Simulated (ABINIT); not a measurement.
# SrTaNO2 (Pmm2): changed settings of a GW run in ABINIT

What do changed inputs do to GW on SrTaNO2 (Pmm2)?

Method: PBEsol and many-body steps on it, plane waves, in ABINIT 10.8.3.

## Step 1: Starting point

The structure is orthorhombic, space group Pmm2 (No. 25). Conventional cell: a = 4.055 Å, b = 4.098 Å, c = 4.076 Å, α = 90.00°, β = 90.00°, γ = 90.00°. Nearest to Sr lie 4 N at 2.81 to 2.94 Å and 8 O at 2.88 to 2.89 Å. Nearest to Ta lie 4 O at 1.98 to 2.09 Å and 2 N at 2.05 Å. Nearest to N lie 2 Ta at 2.05 Å and 4 Sr at 2.81 to 2.94 Å. Nearest to O lie 2 Ta at 2.03 Å and 4 Sr at 2.89 Å. O has 2 Ta at 1.98 to 2.09 Å and 4 Sr at 2.88 Å nearest. Farther neighbours and most contacts between anions are not listed.

As a file:

```cif
data_structure
_symmetry_space_group_name_H-M 'Pmm2'
_symmetry_Int_Tables_number 25
_cell_length_a 4.0555
_cell_length_b 4.0979
_cell_length_c 4.0757
_cell_angle_alpha 90.000
_cell_angle_beta 90.000
_cell_angle_gamma 90.000
_cell_volume 67.73
loop_
_atom_site_label
_atom_site_type_symbol
_atom_site_symmetry_multiplicity
_atom_site_Wyckoff_symbol
_atom_site_fract_x
_atom_site_fract_y
_atom_site_fract_z
_atom_site_occupancy
Sr1 Sr 1 a 0.00000 0.00000 0.00446 1
Ta1 Ta 1 d 0.50000 0.50000 0.51132 1
N1 N 1 c 0.50000 0.00000 0.48114 1
O1 O 1 b 0.00000 0.50000 0.50484 1
O2 O 1 d 0.50000 0.50000 0.99824 1
```

The cell and positions are those that the Materials Project relaxed with its own functionals (PBE, PBE+U or r2SCAN), kept fixed. Spin-orbit coupling is left out unless a step names it.

## Step 2: Screening, 2×2×2 mesh, 42 bands, screening to 87.1 eV

This step: ABINIT 10.8.3; RPA screening on PBEsol, plane waves, norm-conserving pseudopotentials.

The RPA dielectric matrix is built and inverted for each q.

run.abi

```
acell 3*1.0 Angstrom
rprim 
  4.055456000000 0.000000000000 0.000000000000
  0.000000000000 4.097852000000 0.000000000000
  0.000000000000 0.000000000000 4.075672000000
ntypat 4
znucl 38 73 7 8
natom 5
typat 1 2 3 4 4
xred 
  0.000000000000 0.000000000000 0.004458000000
  0.500000000000 0.500000000000 0.511321000000
  0.500000000000 0.000000000000 0.481143000000
  0.000000000000 0.500000000000 0.504843000000
  0.500000000000 0.500000000000 0.998236000000
pp_dirpath "pseudos"
pseudos "Sr.upf, Ta.upf, N.upf, O.upf"
ecut 36
ngkpt 2 2 2
nshiftk 1
shiftk 0 0 0
kptopt 1
chksymbreak 0
istwfk *1
occopt 1
irdwfk 1
optdriver 3
nband 42
ecuteps 3.2
inclvkb 2
awtr 1
symchi 1
indata_prefix "in"
outdata_prefix "out"
tmpdata_prefix "tmp"
```

Command:

```sh
$ OMP_NUM_THREADS=1 mpirun -n 4 abinit run.abi > log
```

Output:

```text
.Version 10.8.3 of ABINIT. v10.8.2 released Aug 2026.

 Symmetries : space group Pm m 2 (# 25); Bravais oP (primitive ortho.)
[... echo of the input left out ...]
== DATASET  1 ==================================================================
-   mpi_nproc: 4, omp_nthreads: 1 (-1 if OMP is not activated)

--- !DatasetInfo
iteration_state: {dtset: 1, }
dimensions: {natom: 5, nkpt: 8, mband: 42, nsppol: 1, nspinor: 1, nspden: 1, mpw: 4732, }
cutoff_energies: {ecut:  36.0, pawecutdg:  -1.0, }
electrons: {nelect:   4.00000000E+01, charge:   0.00000000E+00, occopt:   1.00000000E+00, tsmear:   1.00000000E-02, }

 SCREENING: Calculation of the susceptibility and dielectric matrices

 Based on a program developped by R.W. Godby, V. Olevano, G. Onida, and L. Reining.
 Incorporated in ABINIT by V. Olevano, G.-M. Rignanese, and M. Torrent.
.Using double precision arithmetic ; gwpc =  8

[... cell and pseudopotentials left out ...]
--------------------------------------------------------------------------------

 ==== K-mesh for the wavefunctions ====
 Number of points in the irreducible wedge :     8
[... list of points left out ...]
 Together with  4 symmetry operations and time-reversal symmetry
 yields     8 points in the full Brillouin Zone.

 ==== Q-mesh for the screening function ====
 Number of points in the irreducible wedge :     8
[... list of points left out ...]
 Together with  4 symmetry operations and time-reversal symmetry
 yields     8 points in the full Brillouin Zone.

 setmesh: FFT mesh size selected  =    27x   27x   27
          total number of points  =        19683

 vcoul_init : cutoff-mode = AUXILIARY_FUNCTION
 q-points for optical limit:   1
     1)      0.000010    0.000020    0.000030

- screening: taking advantage of time-reversal symmetry
- Maximum band index for partially occupied states nbvw = 20
- Remaining bands to be divided among processors   nbcw = 22
- Number of bands treated by each node ~5

 Number of electrons calculated from density =   40.0000; Expected =   40.0000
 average of density, n =  0.087512
 r_s =    1.3973
 omega_plasma =   28.5358 [eV]

 calculating chi0 at frequencies [eV] :
  1    0.000000E+00    0.000000E+00
  2    0.000000E+00    2.853578E+01

--------------------------------------------------------------------------------
  q-point number  1        q = ( 0.000000, 0.000000, 0.000000) [r.l.u.]
--------------------------------------------------------------------------------
[... chi0 elements left out ...]
 For q-point:  0.000010 0.000020 0.000030
  dielectric constant =  22.4733
  dielectric constant without local fields =  25.5087

  Average fulfillment of the sum rule on Im[epsilon] for q-point    1 :     29.29  [%]
[... wings left out ...]
  q-point number  2        q = ( 0.500000, 0.000000, 0.000000) [r.l.u.]
--------------------------------------------------------------------------------
[... chi0 elements left out ...]
  Average fulfillment of the sum rule on Im[epsilon] for q-point    2 :     44.12  [%]

 [... 6 further q-points ...]
```

Wall time 9.8 s (4 MPI ranks of Arm Neoverse V1, shared host); peak memory 0.68 GiB; 39 s of CPU time.

This step gave:

```
ε∞ with local fields, on this mesh, along the program's q direction : 22.47
the same without local fields                                       : 25.51
plasma frequency                                                    : 28.54 eV
plane waves in the screening matrix                                 : 123
```

Local fields lower ε∞ by 12 %. On a Γ-centred mesh this coarse the value itself is usually too large, while a short band sum pulls it down.

## Step 3: Base

The self-energy is evaluated for the states that the input lists, and the levels follow from it, in one-shot runs by the linearised quasiparticle equation.

This step: G0W0 on PBEsol, plane waves, norm-conserving pseudopotentials.

run.abi: that of step 2 with these lines changed.

```diff
@@ -26,8 +26,17 @@
 irdwfk 1
-optdriver 3
+optdriver 4
 nband 42
+gwcalctyp 0
+ecutsigx 36
+symsigma 1
+nkptgw 2
+kptgw 
+  0.0000000000 0.0000000000 0.5000000000
+  0.0000000000 0.0000000000 0.0000000000
+bdgw 
+  19 22
+  19 22
 ecuteps 3.2
-inclvkb 2
-awtr 1
-symchi 1
+irdscr 1
+ppmodel 1
 indata_prefix "in"
```

Output:

```text
.Version 10.8.3 of ABINIT. v10.8.2 released Aug 2026.

 Symmetries : space group Pm m 2 (# 25); Bravais oP (primitive ortho.)
[... echo of the input left out ...]
== DATASET  1 ==================================================================
-   mpi_nproc: 4, omp_nthreads: 1 (-1 if OMP is not activated)

--- !DatasetInfo
iteration_state: {dtset: 1, }
dimensions: {natom: 5, nkpt: 8, mband: 42, nsppol: 1, nspinor: 1, nspden: 1, mpw: 4732, }
cutoff_energies: {ecut:  36.0, pawecutdg:  -1.0, }
electrons: {nelect:   4.00000000E+01, charge:   0.00000000E+00, occopt:   1.00000000E+00, tsmear:   1.00000000E-02, }

 SIGMA: Calculation of the GW corrections

 Based on a program developped by R.W. Godby, V. Olevano, G. Onida, and L. Reining.
 Incorporated in ABINIT by V. Olevano, G.-M. Rignanese, and M. Torrent.
.Using double precision arithmetic ; gwpc =  8

[... cell and pseudopotentials left out ...]
--------------------------------------------------------------------------------

 ==== K-mesh for the wavefunctions ====
 Number of points in the irreducible wedge :     8
[... list of points left out ...]
 Together with  4 symmetry operations and time-reversal symmetry
 yields     8 points in the full Brillouin Zone.

 ==== Q-mesh for screening function ====
 Number of points in the irreducible wedge :     8
[... list of points left out ...]
 Together with  4 symmetry operations and time-reversal symmetry
 yields     8 points in the full Brillouin Zone.

 vcoul_init : cutoff-mode = AUXILIARY_FUNCTION
 q-points for optical limit:   1
     1)      0.000010    0.000020    0.000030
 setmesh: FFT mesh size selected  =    45x   45x   45
          total number of points  =        91125

 Number of electrons calculated from density =   40.0000; Expected =   40.0000
 average of density, n =  0.087512
 r_s =    1.3973
 omega_plasma =   28.5358 [eV]

 === KS Band Gaps ===
  >>>> For spin  1
   Minimum direct gap =   0.9550 [eV], located at k-point      :   0.0000  0.0000  0.0000
   Fundamental gap    =   0.7757 [eV], Top of valence bands at :   0.0000  0.0000  0.5000
                                       Bottom of conduction at :   0.0000  0.0000  0.0000
 SIGMA fundamental parameters:
 PLASMON POLE MODEL  1
 number of plane-waves for SigmaX                 4729
 number of plane-waves for SigmaC and W            123
 number of plane-waves for wavefunctions          4729
 number of bands                                    42
 number of independent spin polarizations            1
 number of spinorial components                      1
 number of k-points in IBZ                           8
 number of q-points in IBZ                           8
 number of symmetry operations                       4
 number of k-points in BZ                            8
 number of q-points in BZ                            8
 number of frequencies for dSigma/dE                 9
 frequency step for dSigma/dE [eV]                0.25
 number of omega for Sigma on real axis              0
 max omega for Sigma on real axis  [eV]           0.00
 zcut for avoiding poles [eV]                     0.10

 EPSILON^-1 parameters (SCR file):
 dimension of the eps^-1 matrix on file            123
 dimension of the eps^-1 matrix used               123
 number of plane-waves for wavefunctions          4729
 number of bands                                    42
 number of q-points in IBZ                           8
 number of frequencies                               2
 number of real frequencies                          1
 number of imag frequencies                          1

 matrix elements of self-energy operator (all in [eV])

 Perturbative Calculation

--- !SelfEnergy_ee
iteration_state: {dtset: 1, }
kpoint     : [   0.000,    0.000,    0.500, ]
spin       : 1
KS_gap     :    1.184
QP_gap     :    2.243
Delta_QP_KS:    1.059
data: !SigmaeeData |
     Band     E0 <VxcDFT>   SigX SigC(E0)      Z dSigC/dE  Sig(E)    E-E0       E
       19   7.283 -16.029 -19.483   4.405   0.773  -0.293 -15.294   0.735   8.018
       20   8.020 -18.059 -21.819   4.812   0.772  -0.295 -17.247   0.812   8.832
       21   9.204 -14.743  -8.880  -3.561   0.813  -0.230 -12.872   1.871  11.075
       22  11.428 -17.355 -11.036  -3.691   0.792  -0.263 -15.274   2.081  13.508

--- !SelfEnergy_ee
iteration_state: {dtset: 1, }
kpoint     : [   0.000,    0.000,    0.000, ]
spin       : 1
KS_gap     :    0.955
QP_gap     :    1.882
Delta_QP_KS:    0.927
data: !SigmaeeData |
     Band     E0 <VxcDFT>   SigX SigC(E0)      Z dSigC/dE  Sig(E)    E-E0       E
       19   7.811 -16.234 -19.459   4.274   0.773  -0.293 -15.423   0.812   8.623
       20   7.841 -17.136 -20.166   4.154   0.782  -0.279 -16.257   0.879   8.720
       21   8.796 -14.369  -8.530  -3.624   0.815  -0.227 -12.564   1.806  10.601
       22   8.903 -14.292  -8.599  -3.464   0.816  -0.225 -12.472   1.820  10.723

== END DATASET(S) ==============================================================
================================================================================

 -outvars: echo values of variables after computation  --------
           etotal      0.0000000000E+00
            nband          42
             nkpt           8
          spgroup          25
 [... the other variables as echoed above ...]

 Calculation completed.
```

The job ended after 5.1 s (4 MPI ranks; peak memory 0.19 GiB).

This step gave:

| Item | Value |
| --- | --- |
| G0W0 gap on the points computed | 1.769 eV |
| starting gap on the mesh | 0.7755 eV |
| k of the valence top | 0, 0, 0.5 |
| k of the conduction bottom | 0, 0, 0 |
| Z at the valence top | 0.772 |
| Z at the conduction bottom | 0.815 |
| least direct G0W0 gap on the computed points | 1.881 eV |

The gap on the mesh goes from 0.78 eV to 1.77 eV, a correction of +0.99 eV.

## Step 4: Exchange cutoff

run.abi: that of step 3 with these lines changed.

```diff
@@ -29,3 +29,3 @@
 gwcalctyp 0
-ecutsigx 36
+ecutsigx 72
 symsigma 1
```

Output:

```text
.Version 10.8.3 of ABINIT. v10.8.2 released Aug 2026.

 Symmetries : space group Pm m 2 (# 25); Bravais oP (primitive ortho.)
[... echo of the input left out ...]
== DATASET  1 ==================================================================
-   mpi_nproc: 4, omp_nthreads: 1 (-1 if OMP is not activated)

--- !DatasetInfo
iteration_state: {dtset: 1, }
dimensions: {natom: 5, nkpt: 8, mband: 42, nsppol: 1, nspinor: 1, nspden: 1, mpw: 4732, }
cutoff_energies: {ecut:  36.0, pawecutdg:  -1.0, }
electrons: {nelect:   4.00000000E+01, charge:   0.00000000E+00, occopt:   1.00000000E+00, tsmear:   1.00000000E-02, }

 SIGMA: Calculation of the GW corrections

 Based on a program developped by R.W. Godby, V. Olevano, G. Onida, and L. Reining.
 Incorporated in ABINIT by V. Olevano, G.-M. Rignanese, and M. Torrent.
.Using double precision arithmetic ; gwpc =  8

[... cell and pseudopotentials left out ...]
--------------------------------------------------------------------------------

 ==== K-mesh for the wavefunctions ====
 Number of points in the irreducible wedge :     8
[... list of points left out ...]
 Together with  4 symmetry operations and time-reversal symmetry
 yields     8 points in the full Brillouin Zone.

 ==== Q-mesh for screening function ====
 Number of points in the irreducible wedge :     8
[... list of points left out ...]
 Together with  4 symmetry operations and time-reversal symmetry
 yields     8 points in the full Brillouin Zone.

 vcoul_init : cutoff-mode = AUXILIARY_FUNCTION
 q-points for optical limit:   1
     1)      0.000010    0.000020    0.000030
 setmesh: FFT mesh size selected  =    50x   54x   54
          total number of points  =       145800

 Number of electrons calculated from density =   40.0000; Expected =   40.0000
[...]
number of omega for Sigma on real axis              0
 max omega for Sigma on real axis  [eV]           0.00
 zcut for avoiding poles [eV]                     0.10

 EPSILON^-1 parameters (SCR file):
 dimension of the eps^-1 matrix on file            123
 dimension of the eps^-1 matrix used               123
 number of plane-waves for wavefunctions          4729
 number of bands                                    42
 number of q-points in IBZ                           8
 number of frequencies                               2
 number of real frequencies                          1
 number of imag frequencies                          1

 matrix elements of self-energy operator (all in [eV])

 Perturbative Calculation

--- !SelfEnergy_ee
iteration_state: {dtset: 1, }
kpoint     : [   0.000,    0.000,    0.500, ]
spin       : 1
KS_gap     :    1.184
QP_gap     :    2.244
Delta_QP_KS:    1.060
data: !SigmaeeData |
     Band     E0 <VxcDFT>   SigX SigC(E0)      Z dSigC/dE  Sig(E)    E-E0       E
       19   7.283 -16.029 -19.484   4.405   0.773  -0.293 -15.295   0.734   8.017
       20   8.020 -18.059 -21.821   4.812   0.772  -0.295 -17.248   0.811   8.831
       21   9.204 -14.743  -8.880  -3.561   0.813  -0.230 -12.872   1.871  11.075
[...]
--- !SelfEnergy_ee
iteration_state: {dtset: 1, }
kpoint     : [   0.000,    0.000,    0.000, ]
spin       : 1
KS_gap     :    0.955
QP_gap     :    1.882
Delta_QP_KS:    0.927
data: !SigmaeeData |
     Band     E0 <VxcDFT>   SigX SigC(E0)      Z dSigC/dE  Sig(E)    E-E0       E
[...]
21   8.796 -14.369  -8.530  -3.624   0.815  -0.227 -12.564   1.806  10.601
       22   8.903 -14.292  -8.599  -3.464   0.816  -0.225 -12.472   1.820  10.723

== END DATASET(S) ==============================================================
================================================================================

 -outvars: echo values of variables after computation  --------
           etotal      0.0000000000E+00
            nband          42
             nkpt           8
          spgroup          25
 [... the other variables as echoed above ...]

 Calculation completed.
```

Wall time 6.3 s (4 MPI ranks); peak memory 0.56 GiB; 25 s of CPU time.

Numbers from this step:

* G0W0 gap on the points computed: 1.770 eV
* starting gap on the mesh: 0.7755 eV
* k of the valence top: 0, 0, 0.5
* k of the conduction bottom: 0, 0, 0
* Z at the valence top: 0.772
* Z at the conduction bottom: 0.815
* least direct G0W0 gap on the computed points: 1.882 eV

## Step 5: Smaller part of the screening matrix

run.abi: that of step 4 with these lines changed.

```diff
@@ -29,3 +29,3 @@
 gwcalctyp 0
-ecutsigx 72
+ecutsigx 36
 symsigma 1
@@ -38,3 +38,3 @@
   19 22
-ecuteps 3.2
+ecuteps 1.6
 irdscr 1
```

Output:

```text
.Version 10.8.3 of ABINIT. v10.8.2 released Aug 2026.

 Symmetries : space group Pm m 2 (# 25); Bravais oP (primitive ortho.)
[... echo of the input left out ...]
== DATASET  1 ==================================================================
-   mpi_nproc: 4, omp_nthreads: 1 (-1 if OMP is not activated)

--- !DatasetInfo
iteration_state: {dtset: 1, }
dimensions: {natom: 5, nkpt: 8, mband: 42, nsppol: 1, nspinor: 1, nspden: 1, mpw: 4732, }
cutoff_energies: {ecut:  36.0, pawecutdg:  -1.0, }
electrons: {nelect:   4.00000000E+01, charge:   0.00000000E+00, occopt:   1.00000000E+00, tsmear:   1.00000000E-02, }

 SIGMA: Calculation of the GW corrections

 Based on a program developped by R.W. Godby, V. Olevano, G. Onida, and L. Reining.
 Incorporated in ABINIT by V. Olevano, G.-M. Rignanese, and M. Torrent.
.Using double precision arithmetic ; gwpc =  8

[... cell and pseudopotentials left out ...]
--------------------------------------------------------------------------------

 ==== K-mesh for the wavefunctions ====
 Number of points in the irreducible wedge :     8
[... list of points left out ...]
 Together with  4 symmetry operations and time-reversal symmetry
 yields     8 points in the full Brillouin Zone.

 ==== Q-mesh for screening function ====
 Number of points in the irreducible wedge :     8
[... list of points left out ...]
 Together with  4 symmetry operations and time-reversal symmetry
 yields     8 points in the full Brillouin Zone.

 vcoul_init : cutoff-mode = AUXILIARY_FUNCTION
 q-points for optical limit:   1
     1)      0.000010    0.000020    0.000030
 setmesh: FFT mesh size selected  =    45x   45x   45
          total number of points  =        91125

 Number of electrons calculated from density =   40.0000; Expected =   40.0000
[...]
number of omega for Sigma on real axis              0
 max omega for Sigma on real axis  [eV]           0.00
 zcut for avoiding poles [eV]                     0.10

 EPSILON^-1 parameters (SCR file):
 dimension of the eps^-1 matrix on file            123
 dimension of the eps^-1 matrix used                33
 number of plane-waves for wavefunctions          4729
 number of bands                                    42
 number of q-points in IBZ                           8
 number of frequencies                               2
 number of real frequencies                          1
 number of imag frequencies                          1

 matrix elements of self-energy operator (all in [eV])

 Perturbative Calculation

--- !SelfEnergy_ee
iteration_state: {dtset: 1, }
kpoint     : [   0.000,    0.000,    0.500, ]
spin       : 1
KS_gap     :    1.184
QP_gap     :    2.520
Delta_QP_KS:    1.336
data: !SigmaeeData |
     Band     E0 <VxcDFT>   SigX SigC(E0)      Z dSigC/dE  Sig(E)    E-E0       E
       19   7.283 -16.029 -19.483   4.038   0.797  -0.255 -15.564   0.466   7.748
       20   8.020 -18.059 -21.819   4.405   0.797  -0.254 -17.544   0.515   8.534
       21   9.204 -14.743  -8.880  -3.603   0.819  -0.221 -12.893   1.850  11.054
[...]
--- !SelfEnergy_ee
iteration_state: {dtset: 1, }
kpoint     : [   0.000,    0.000,    0.000, ]
spin       : 1
KS_gap     :    0.955
QP_gap     :    2.051
Delta_QP_KS:    1.096
data: !SigmaeeData |
     Band     E0 <VxcDFT>   SigX SigC(E0)      Z dSigC/dE  Sig(E)    E-E0       E
[...]
21   8.796 -14.369  -8.530  -3.695   0.821  -0.218 -12.609   1.761  10.556
       22   8.903 -14.292  -8.599  -3.515   0.822  -0.217 -12.502   1.791  10.694

== END DATASET(S) ==============================================================
================================================================================

 -outvars: echo values of variables after computation  --------
           etotal      0.0000000000E+00
            nband          42
             nkpt           8
          spgroup          25
 [... the other variables as echoed above ...]

 Calculation completed.
```

It took 4.5 s on 4 MPI ranks; peak memory 0.19 GiB.

Numbers from this step:

```
G0W0 gap on the points computed              : 2.022 eV
starting gap on the mesh                     : 0.7755 eV
k of the valence top                         : 0, 0, 0.5
k of the conduction bottom                   : 0, 0, 0
Z at the valence top                         : 0.797
Z at the conduction bottom                   : 0.821
least direct G0W0 gap on the computed points : 2.050 eV
```

(Continued in part 2 of 3.)

[Paths, hosts, dates, memory and timing lines, banners, echoed tables and standing remarks are left out of the program output.]

[Logs are printed without paths, hosts, clocks, repeated set-up lines and the standing remarks that a program may print on its own settings, such as how far it seeks lower states.]

[Runs of the session that timed out or met a known fault of the program may be left out.]

[Hosts, paths, dates, database ids (printed as entryN), source tags and the programs' standing remarks are cut or masked in the printed files.]

[G0W0 gaps are taken among the corrected bands and points alone; a level outside them can change the order at an edge.]

[Where the unnamed code stands beside ABINIT at settings called matched, ABINIT's density can come from a denser mesh and the files from another edition; pairs whose starting gaps differed by over 0.03 eV were left out, so agreement reads better than it is.]
